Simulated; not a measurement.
# SiC (F-43m): Ge_Si, q = −1, part 2 of 2

One charge state (−1) of a substitutional impurity in SiC (F-43m), run in a cell of 54 host atoms with 1 Si taken out and 1 Ge put in.

Plane-wave PAW DFT, r2SCAN; relaxation and single points of a defect supercell at fixed charge in a uniform background.

So far: Set-up; Geometry, r2SCAN.

## 3. Single point

Level of this step: plane-wave PAW DFT, r2SCAN; single point of a charged defect supercell on the structure relaxed with r2SCAN; PAW set soft_1.

This run also reports how far each state near the gap is spread, and the spin density at the nuclei.

Contents of qm1_M1.point/input.yaml:

```yaml
crystal:
  checkpoint: "../qm1_M1.relax.run"
  host: checkpoint
total_charge: -1
basis:
  ecutwfc: 500
  xc_grid: 2
hamiltonian:
  xc: r2scan
  pseudopotentials: { kind: paw, paw: { folder: soft_1 } }
kpoints:
  mp_grid: { grid: [2, 2, 2], shift: [0.5, 0.5, 0.5] }
magnetization:
  spin_polarized: true
  initial_magnetization: 1
  spin_locking: { lock_magnetization: hard }
scf:
  occupations: { method: fixed }
  max_iter: 80
output:
  forces: true
  eigenvalues: true
  charged_corrections:
    epsilon: 7.06
    static_epsilon: 10.43
    defect_position: [0.333333, 0.666667, 0.666667]
  eigenstates: { localisation: true }
  populations: true
  efg: {}
  band_densities: [{ bands: [v1, v1] }, { bands: [c1, c1] }]
  write_density: true
  write_potential: true
  volumetric_format: npy
  elf: true
checkpoint:
  read: "../qm1_M1.relax.run"
  write: "../qm1_M1.point.run"
  compress: false
  write_wavefunctions: false
  write_every: 100000
```

On the command line:

```bash
$ dft run input.yaml --threads 4 --pin off --max-ram 7536MiB --backend cpu --events-out ev --progress --plain --runs-dir out
```

Numbers of over 12 decimals in the logs are rounded to 6 here.

The log of the run:

```text
[...]
crystal.checkpoint: the structure is that of <dir>, a `relax` run, at its step 7: its result, under r2scan at a charge of -1 e; 54 atoms read, 0 with a starting moment; crystal.structure_sha256 for this input is
[...]
Crystal: 54 atoms, lattice volume = 558.142 Å³
Basis set: ecut = 500 eV, 14163 PW (Γ), exchange–correlation on 144×144×144 points (8 copies of the dense FFT grid, shifted against one another)
Bands: 168, of which v1, the nominal top of the filled ones, is band 114 counted from 1 (113 counted from 0)
Symmetry: 1 space group operations
[...]
k-points: 4 of 8 (time reversal used)
[...]
Stability of the state it starts from, as read at its close in the collinear treatment: not read, because the mixer in use, unlike msr1, does not test its closes by its own steps (another_mixer); its run was given moments
Starting moments: Σ|m| = 1 μB on 54 of 54 sites; this step starts from the density that it was given
[...]
SCF iter   1: F=—  HF=-27716.517850 eV  |F-HF|=—  |Δ(HF+E_count)|=         —  Δρ=3.72e-7 (↑3.31e-7 ↓3.72e-7)  dr2=2.87e-9  dr2_τ=8.91e-12  dr2_m=1.29e-11  M=1.000 μB ∫|m|=1.032 μB  β_m=1.20  ethr=4.01e-12  ⟨swp⟩=3.0  Hψ=3166  notcnv=0
[...]
SCF iter   2: F=-27716.517850 eV  HF=-27716.517850 eV  |F-HF|=6.84e-10  |Δ(HF+E_count)|=  6.04e-10  Δρ=2.75e-7 (↑2.67e-7 ↓2.75e-7)  dr2=1.68e-9  dr2_τ=5.14e-12  dr2_m=1.34e-12  M=1.000 μB ∫|m|=1.032 μB  ethr=1.27e-12  ⟨swp⟩=6.0  Hψ=5561  notcnv=0
SCF 1 converged in 2 iterations: F = -27716.517850 eV  dr2 = 1.68e-9
[...]
this state was not tested for a lower state beside it, because the mixer in use, unlike msr1, does not test its closes by its own steps (another_mixer; see scf.mixing.algorithm and scf.lower_state_search)
SCF converged after 2 iterations
Magnetization: 1.0000 μB (114.0000 up, 113.0000 down)
Absolute magnetization: 1.0368 μB (∫|ρ↑−ρ↓|, with the PAW one-centre terms)
[...]
Per-site moments (μB) at R_I (Å): [(0.00478579, 0.777646), (0.00168506, 0.777666), (0.00475552, 0.777566), [... 51 left out ...]
Free energy (F): -27716.517850 eV
[...]
Internal energy: -27716.517850 eV  (E = F + TS)
E sigma→0 (E₀):  -27716.517850 eV
Fermi energy:    11.986660 (↑ 12.230186, ↓ 9.402997) eV
[...]
--- Forces (eV/Å), atoms counted from 1 ---
  atom   1  Si    -0.00334601     0.00809986    -0.00490039
  atom   2  C      0.00484538    -0.00293973     0.00138759
  [... 2 atoms left out ...]
  atom   5  Si     0.00267943    -0.00535383    -0.00157920
  [... 12 atoms left out ...]
  atom  18  C     -0.00051289    -0.00232545    -0.00208838
  [... 2 atoms left out ...]
  atom  21  Si    -0.00613543     0.00173189    -0.00155843
  [... 1 atom left out ...]
  atom  23  Si     0.00511548    -0.00630019    -0.00480896
  [... 6 atoms left out ...]
  atom  30  C     -0.00379628    -0.00070447     0.00006971
  [... 3 atoms left out ...]
  atom  34  C     -0.00362922    -0.00155358     0.00069580
  atom  35  Ge     0.00371870     0.00474164     0.00358612
  atom  36  C     -0.00138034    -0.00459000    -0.00338151
  [... 14 atoms left out ...]
  atom  51  Si     0.00631901    -0.00450236    -0.00599561
  [... 1 atom left out ...]
  atom  53  Si    -0.00748796     0.00815345    -0.00340418
  [... 1 atom left out ...]
  max |Σ_I F_I| component: 2.85e-3 eV/Å
--- PAW observables at the nuclei: V_zz in 10²¹ V/m², potentials from the cell's mean, atoms counted from 1 ---
  [... 8 lines on atoms farther from the defect left out ...]
  atom   5  Si V_zz =    +0.319682   η = 0.2151   by run symmetry: allowed
            electrostatic potential = -1361.694997 V   contact ρ = 12850.714360 e/Å³   contact ρ_s (e/Å³): all electrons +0.029765, valence +0.027686
  [... 24 lines on atoms farther from the defect left out ...]
  atom  18  C  V_zz =    +0.841191   η = 0.0652   by run symmetry: allowed
[...]
atom  21  Si V_zz =    +0.313309   η = 0.2375   by run symmetry: allowed
[...]
atom  23  Si V_zz =    +0.287251   η = 0.6686   by run symmetry: allowed
[...]
atom  30  C  V_zz =    +0.841381   η = 0.0674   by run symmetry: allowed
[...]
atom  34  C  V_zz =    +0.842449   η = 0.0594   by run symmetry: allowed
[...]
atom  35  Ge V_zz =    +0.163284   η = 0.2345   by run symmetry: allowed
[...]
atom  36  C  V_zz =    +0.877586   η = 0.0036   by run symmetry: allowed
[...]
atom  51  Si V_zz =    +0.312248   η = 0.2000   by run symmetry: allowed
[...]
atom  53  Si V_zz =    +0.286821   η = 0.6949   by run symmetry: allowed
[...]
--- Charged-cell corrections in eV (Makov–Payne, q = -1.000 e, ε = 7.060 of the electrons, 10.430 with the ions) ---
[...]
E_corr1          = +0.357746  (monopole, q²α_M/2εL)
  F Makov-Payne    = n/a  (the rows are of the electrons' constant alone; dft place-levels tells what screens the charge)
[...]
--- Band table (eV; the first three rows and the last of 8) ---
[...]
[... further k-points left out ...]
--- Löwdin populations: 54 sites ---
  site symbol       q [e]    m [muB]
     0     Si      2.9695     0.0259
     1      C      4.9824     0.0070
  [... 2 atoms left out ...]
     4     Si      2.9637     0.0244
  [... 12 atoms left out ...]
    17      C      4.9425     0.0080
  [... 2 atoms left out ...]
    20     Si      2.9638     0.0244
  [... 1 atom left out ...]
    22     Si      2.9641     0.0248
  [... 6 atoms left out ...]
    29      C      4.9424     0.0078
  [... 3 atoms left out ...]
    33      C      4.9427     0.0088
    34     Ge     13.1807     0.0185
    35      C      4.9455     0.0132
  [... 14 atoms left out ...]
    50     Si      2.9638     0.0244
  [... 1 atom left out ...]
    52     Si      2.9641     0.0249
  [... 1 atom left out ...]
  spilling = 0.010118 (of n_electrons = 227.000000)
--- Band densities, each state counted as filled ---
  window                                       electrons  max residual (eV)  cut levels
  bands: [v1, v1]                    1.000000 + 1.000000             8.9e-6           0
  bands: [c1, c1]                    1.000000 + 1.000000             1.6e-5           2
```

The job ended after 61 s (4 threads of Arm Neoverse V1, shared host; peak memory 2.8 GiB).

States next to the filling edge at the first k-point, on the run's own zero (eigenstates.tsv). The participation number counts the atoms that a state is spread over, of 54; bands count from 0.

```csv
spin,band,energy (eV),occupation,participation,largest share on,share
down,107,8.649,1.00,36.8,C12,0.05
down,108,8.753,1.00,41.4,C36,0.05
down,109,8.863,1.00,41.0,C34,0.05
down,110,8.863,1.00,41.0,C30,0.05
down,111,9.403,1.00,40.1,C34,0.04
down,112,9.403,1.00,40.1,C30,0.04
down,113,12.366,0.00,50.1,Si9,0.03
down,114,12.390,0.00,50.1,Si11,0.03
down,115,12.390,0.00,50.1,Si27,0.03
down,116,13.101,0.00,51.8,Ge35,0.03
down,117,13.149,0.00,51.6,Si31,0.03
up,108,8.735,1.00,41.4,C36,0.05
up,109,8.855,1.00,41.1,C34,0.05
up,110,8.855,1.00,41.1,C30,0.05
up,111,9.394,1.00,40.1,C34,0.04
up,112,9.394,1.00,40.1,C30,0.04
up,113,12.230,1.00,50.1,Si9,0.03
up,114,12.294,0.00,50.1,Si11,0.03
up,115,12.295,0.00,50.1,Si27,0.03
up,116,12.989,0.00,51.8,Ge35,0.03
up,117,13.067,0.00,51.5,Si31,0.03
up,118,13.068,0.00,51.6,Si53,0.03
```

Löwdin populations of the atoms near the centre, and their excess over far atoms of the same element, which can also hold differences between inequivalent host sites (the log counts sites from 0):

```csv
atom,distance from the centre (Å),electrons,excess
Ge35,0.01,13.181,-
C36,1.95,4.945,-0.039
C34,1.95,4.943,-0.042
C18,1.95,4.942,-0.042
C30,1.95,4.942,-0.042
Si23,3.09,2.964,-0.005
Si21,3.09,2.964,-0.005
Si53,3.09,2.964,-0.005
```

The atoms' spheres hold 0.16 of the 1 μB, none over 0.01 μB.

Isotropic hyperfine couplings from the contact spin densities (Fermi contact term with core polarisation, no dipolar part), the largest:

```csv
atom,isotope,distance from the centre (Å),contact spin density (e/Å³),A (MHz)
C38,13C,5.66,0.208,34.7
C36,13C,1.95,0.199,33.2
C10,13C,5.66,0.197,32.8
C34,13C,1.95,0.148,24.6
C44,13C,5.66,0.140,23.4
C18,13C,1.95,0.139,23.1
C2,13C,5.66,0.137,22.8
C30,13C,1.95,0.136,22.7
C16,13C,3.61,0.133,22.2
C8,13C,3.61,0.132,21.9
```

Spin density in the ac plane at fractional y = 0.667, through the centre, with atoms of Si and Ge within 0.45 Å of it.

Ten even steps from '_' (-0.68 × 1e-3 e/Å³) to '@' (6.00 × 1e-3 e/Å³), each cell a mean:
```
..--********####==::::====++**##**--::==++++++++++==
::::++####**##%%**--::==++++**####++::--++++++++++++
::..--++********++--..::==++++****++--::==++++++++==
::..::--==++++====--::..::--++++++==::::::==++++++==
--::..::::--====--::::::::::--++++--::....::--++++==
::..........::::::::::--::..::--==--....____..--====
::............::::....::::::::::::::..::::......::::
..::--========--==--..::::--====::..::==++++======::
::--**########**----::::--==++####--::**@@%%##%%%%++
--::**%%%%%%@@%%++--..::==++**##%%++::++@@@@%%%%@@%%
==..--**%%%%%%%%**--..::--++**####++::::++########**
--....--**%%%%##++--....--==**##**++::__::++******++
--..____--++%%%%++--....::--++####++::____::==++++==
::..______::++##++--......::--++**==::______..::====
............::----::....::....::--::............::::
....::----====--::..::::--::::::::....--========--::
::::====++**%%%%==::--========++==::::++####**##%%++
==..--++**##%%@@##--::==++++++++**==::++%%%%%%%%%%%%
==..::==**##%%%%##--..--==++++++++==::::**%%%%%%%%##
==....::++##%%%%##--....--==++++++==::..::**##%%%%**
==..__..--**@@@@##==..__::--++++++==--..__--++%%%%##
--..______::**@@%%==..__..::--==++==--::....::==##**
::..........::--==::......::::::--::::::::::....::--
..::--========--::..::::----====::..::----------::..
```
Columns run along a (9.2 Å), rows up along c (9.2 Å). Atoms in or near the plane, at fractional coordinates: Si at (0.00, 0.00), Si at (0.00, 0.33), Si at (0.00, 0.67), Si at (0.33, 0.00), Si at (0.33, 0.33), Ge at (0.33, 0.67), Si at (0.67, 0.00), Si at (0.67, 0.33), Si at (0.67, 0.67).

Electrostatic potential energy in the ac plane at fractional y = 0.667, through the centre, with atoms of Si and Ge within 0.45 Å of it. With pseudopotentials it is smooth inside the atoms' cores, unlike the true potential.

Ten even steps from '_' (-24 eV) to '@' (11 eV), each cell a mean:
```
--__::##@@@@##::..--__==%%@@@@**__::::__**@@@@%%==__
..__--##@@@@@@##--____==%%@@@@@@**::__..**@@@@@@%%==
##**##%%@@@@@@@@%%##**##@@@@@@@@@@%%****%%@@@@@@@@@@
@@%%%%@@@@@@@@@@@@@@%%%%@@@@@@@@@@@@%%%%%%@@@@@@@@@@
@@##**##@@@@%%%%%%@@##++##@@@@%%%%@@%%**++%%@@%%%%%%
++##****%%%%++====**%%****%%##==::==####++**%%**----
__==##%%%%##==--==--++%%%%%%##..__..::**##%%%%++____
**..==%%@@%%==--====--**@@@@%%::..**::::##@@@@**__==
--__::##@@@@##======--==%%@@@@**..::::__**@@@@%%==__
..__--##@@@@@@##==----==%%@@@@@@**::__..**@@@@@@%%==
##**##%%@@@@@@@@%%****##%%@@@@@@@@%%****%%@@@@@@@@@@
@@%%%%%%@@@@@@@@@@@@%%%%@@@@@@@@@@@@%%%%%%@@@@@@@@@@
@@%%++**%%@@%%%%%%@@##**##@@@@%%%%@@%%**++%%@@%%%%%%
++##**++##%%++--==**##++**%%##==--==####++**%%**----
..--####%%%%--____..++####%%##..__..::**##%%%%++____
++..==%%@@%%==__++==..**@@@@%%::..**::::%%@@@@**__--
==....##@@@@##::::--__==%%@@@@**__--::__**@@@@%%==__
..__::##@@@@@@##--____==%%@@@@@@++::__..**@@@@@@%%==
##**##%%@@@@@@@@%%****##@@@@@@@@@@%%****%%@@@@@@@@@@
@@%%%%%%@@@@@@@@@@@@%%%%@@@@@@@@@@@@%%%%%%@@@@@@@@@@
@@%%++**%%@@%%%%%%@@##++##@@@@%%%%@@%%**++%%@@%%%%%%
++##**++##%%++::--**##++++%%##==::==####++**%%**--::
__--####%%%%::______++####%%##..____::**##%%%%==____
**__==%%@@%%==__**==__**@@@@%%::::**::::%%@@@@**__==
```
Columns run along a (9.2 Å; values clipped at the 3rd and 97th percentile), rows up along c (9.2 Å). Atoms in or near the plane, at fractional coordinates: Si at (0.00, 0.00), Si at (0.00, 0.33), Si at (0.00, 0.67), Si at (0.33, 0.00), Si at (0.33, 0.33), Ge at (0.33, 0.67), Si at (0.67, 0.00), Si at (0.67, 0.33), Si at (0.67, 0.67).

ELF in the ac plane at fractional y = 0.667, through the centre, with atoms of Si and Ge within 0.45 Å of it. It is the smooth field of the valence electrons, not physical close to the nuclei.

Ten even steps from '_' (0.07) to '@' (0.87), each cell a mean:
```
::::--========::::::..--========::::::::========--..
****++--..__..::==****==::..__..--++**++==::____::==
%%@@@@**::____::**@@@@@@**::____--##@@@@%%==____..++
%%@@@@%%++::__..++%%@@@@%%++::__--**%%@@@@##==....==
%%%%%%%%##++--::==##%%%%%%%%**----##%%%%%%%%##++::++
%%@@%%##%%##==----**%%%%%%@@@@**::**@@@@##%%@@%%==--
++%%@@%%%%##==....::**%%%%@@@@##::--##@@@@%%@@@@++::
--==####****==..::::::++**##%%**::----**%%##%%%%++::
--::--==------::......------====::::::::======++--..
****++--..__..::--::::--::..__..--++**++==::....::==
%%@@@@##--____..==++**++==..____--##@@@@%%==..__..++
##@@@@%%**--....==##%%%%##==..__--##%%@@@@##==....==
%%%%%%%%%%##==--++%%%%%%%%##**--==##%%%%%%%%##++::++
%%@@%%##@@@@##--++%%@@%%%%@@@@++--**@@@@##%%@@%%==--
==%%@@%%%%@@%%--::**@@@@%%@@@@##::--##@@@@%%@@@@++::
--==##%%##%%%%------++%%%%%%%%##::----**%%##%%%%++::
--::--++======::::::::==++==++==::::::::========--..
++**++--..__..::==**++==::......--++**++==::....::==
%%@@@@##--____::**@@@@%%++..____--##@@@@%%==..__..++
##@@@@%%**--..::++%%@@@@%%++::__--##%%@@@@##==....==
%%%%%%%%%%##==--**%%%%%%%%%%**--==##%%%%%%%%##++--++
%%@@%%##@@@@##--++@@@@%%%%@@@@++--**@@@@##%%@@%%==--
==@@@@%%%%@@%%--::**@@@@%%@@@@##::--##@@@@%%@@@@++..
--==##%%##%%%%------++%%%%##%%##::----**%%##%%%%++::
```
Columns run along a (9.2 Å), rows up along c (9.2 Å). Atoms in or near the plane, at fractional coordinates: Si at (0.00, 0.00), Si at (0.00, 0.33), Si at (0.00, 0.67), Si at (0.33, 0.00), Si at (0.33, 0.33), Ge at (0.33, 0.67), Si at (0.67, 0.00), Si at (0.67, 0.33), Si at (0.67, 0.67).

From the caveats of place-levels on the r2SCAN run of this state at a 2×2×2 shifted mesh, each cut to its opening words:

- charge −1 (1 μB): it parts from the run at its places by a charge that spreads by about 3.4 Å along one vector (1.3 Å or more is wide), by its potential at epsilon 7.06, taken [...]
- charge −1 (1 μB): a band-filling correction moves a carrier to the host's band edge, which changes its energy by -0.735 eV
- charge −1 (1 μB): flagged: stability check not made

## 4. Results

```
charge                                                                 : −1
total moment                                                           : 1.00 μB, locked in the input
energy gained in the first finished relaxation of this state as set up : 1.99 eV, from the randomly displaced start
largest displacement from the ideal sites                              : 0.06 Å
neighbours of Ge35                                                     : C 1.95, C 1.95, C 1.95, C 1.95, Si 3.09, Si 3.09, Si 3.09, Si 3.09, Si 3.09, Si 3.09, Si 3.09, Si 3.09, Si 3.09, Si 3.09 Å
move of Ge35 off its site                                              : 0.00 Å
states at the filling edge                                             : highest filled above lowest empty
```

**Reading.** At charge −1 the cell relaxes by 1.99 eV from its start (a figure that depends in part on that start) in its first finished relaxation; after the last one (r2SCAN) atoms stand up to 0.06 Å from the ideal sites. place-levels (r2SCAN) holds charge −1 at 1 μB, and puts (0/−1) at 1.76 eV (with band filling) above the valence top, with a gap of 1.71 eV. The energy fell by 1.994 eV from the randomly displaced start; against the sites as typed, C34 ends farthest off, by 0.06 Å, once the mean shift is taken out. Against a neutral run at the same places, place-levels reads the difference in charge as wide (3.36 Å where it is widest against the cell, wide from 1.31 Å); the carrier so read can be that of either run. Under r2SCAN at a 2×2×2 shifted mesh, the highest filled level lies above the lowest empty one, over k-points or spin channels, which fixed occupations don't describe. Under r2SCAN at a 2×2×2 shifted mesh, the place-levels run that reads this state adds a band-filling term of -0.73 eV, which it does where it finds carriers beyond a band edge of the host. Under r2SCAN the spin or a carrier reads as spread out; as far as it is, those hyperfine couplings shrink as the cell grows and aren't those of a centre alone. Keep in mind: r2SCAN makes the gap too small and tends to spread out bound carriers.

[Logs are printed without paths, hosts, clocks, repeated set-up lines and the standing remarks that a program may print on its own settings, such as how far it seeks lower states.]

[Hosts, paths, dates, database ids (printed as entryN), source tags and the programs' standing remarks are cut or masked in the printed files.]

[A defect's name tells the site on which it was built; relaxed atoms can leave that site.]

[For some hosts the program warned that the k-mesh of the response run may be too coarse for force constants and the static dielectric constant; such warnings are not shown here.]
